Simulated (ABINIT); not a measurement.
Two runs on MgO (P6_3mc).

It takes space group P6_3mc (No. 186, hexagonal). Conventional cell: a = 3.308 Å, b = 3.308 Å, c = 4.983 Å, α = 90.00°, β = 90.00°, γ = 120.00°. Nearest to Mg lie 4 O at 1.97 to 1.99 Å. Nearest to O lie 4 Mg at 1.97 to 1.99 Å. Farther neighbours and most contacts between anions are not listed.

```
Mg O
1.0
     3.30779    0.00000    0.00000
    -1.65389    2.86463    0.00000
     0.00000    0.00000    4.98288
Mg O
2 2
Direct
  0.33333 0.66667 0.00216
  0.66667 0.33333 0.50216
  0.33333 0.66667 0.40244
  0.66667 0.33333 0.90244
```

The cell and positions are those that the Materials Project relaxed with its own functionals (PBE, PBE+U or r2SCAN), kept fixed. This is not the form that MgO usually takes at ambient conditions.

The first (ABINIT, G0W0 on LDA, norm-conserving files, 3×3×4 mesh, 243 bands, screening to 244.9 eV, Godby-Needs plasmon pole) moved the gap on the mesh from 3.38 eV to 5.67 eV.

What gap does the second give (ABINIT, evGW0 on LDA, norm-conserving files, 3×3×4 mesh, 243 bands, screening to 244.9 eV, Godby-Needs plasmon pole, carried to self-consistency)?

6.02 eV, that is +0.36 eV from the first. Updating the levels in G widens the gap a little.

The 3×3×4 mesh is coarse for this cell, which bears on the long-range parts of exchange and screening.

Wall times in the study that this comes from, which may hold more runs than are used here (ABINIT, LDA, MgO, 4 atoms, cutoff 38 Ha), all on 8 MPI ranks of Arm Neoverse V2, shared host:

| run | k-mesh | bands | screening cutoff | frequencies | runs | wall time |
| --- | --- | --- | --- | --- | --- | --- |
| SCF | 6×6×4 | – | – | – | 1 | 8.1 s |
| states at fixed density | 3×3×4 | 251 | – | – | 1 | 52 s |
| screening | 3×3×4 | 243 | 9 Ha | plasmon pole | 1 | 51 s |
| G0W0 self-energy | 3×3×4 | 243 | 9 Ha | plasmon pole | 1 | 24 s |
| evGW0 self-energy, one cycle | 3×3×4 | 243 | 9 Ha | plasmon pole | 3 | 15 min each |

Each time is that of one step. Some steps read the files of earlier runs, which need not all be listed here.

[Paths, hosts, dates, memory and timing lines, banners, echoed tables and standing remarks are left out of the program output.]

[Logs are printed without paths, hosts, clocks, repeated set-up lines and the standing remarks that a program may print on its own settings, such as how far it seeks lower states.]

[Runs of the session that timed out or met a known fault of the program may be left out.]

[Hosts, paths, dates, database ids (printed as entryN), source tags and the programs' standing remarks are cut or masked in the printed files.]

[G0W0 gaps are taken among the corrected bands and points alone; a level outside them can change the order at an edge.]

[Where the unnamed code stands beside ABINIT at settings called matched, ABINIT's density can come from a denser mesh and the files from another edition; pairs whose starting gaps differed by over 0.03 eV were left out, so agreement reads better than it is.]
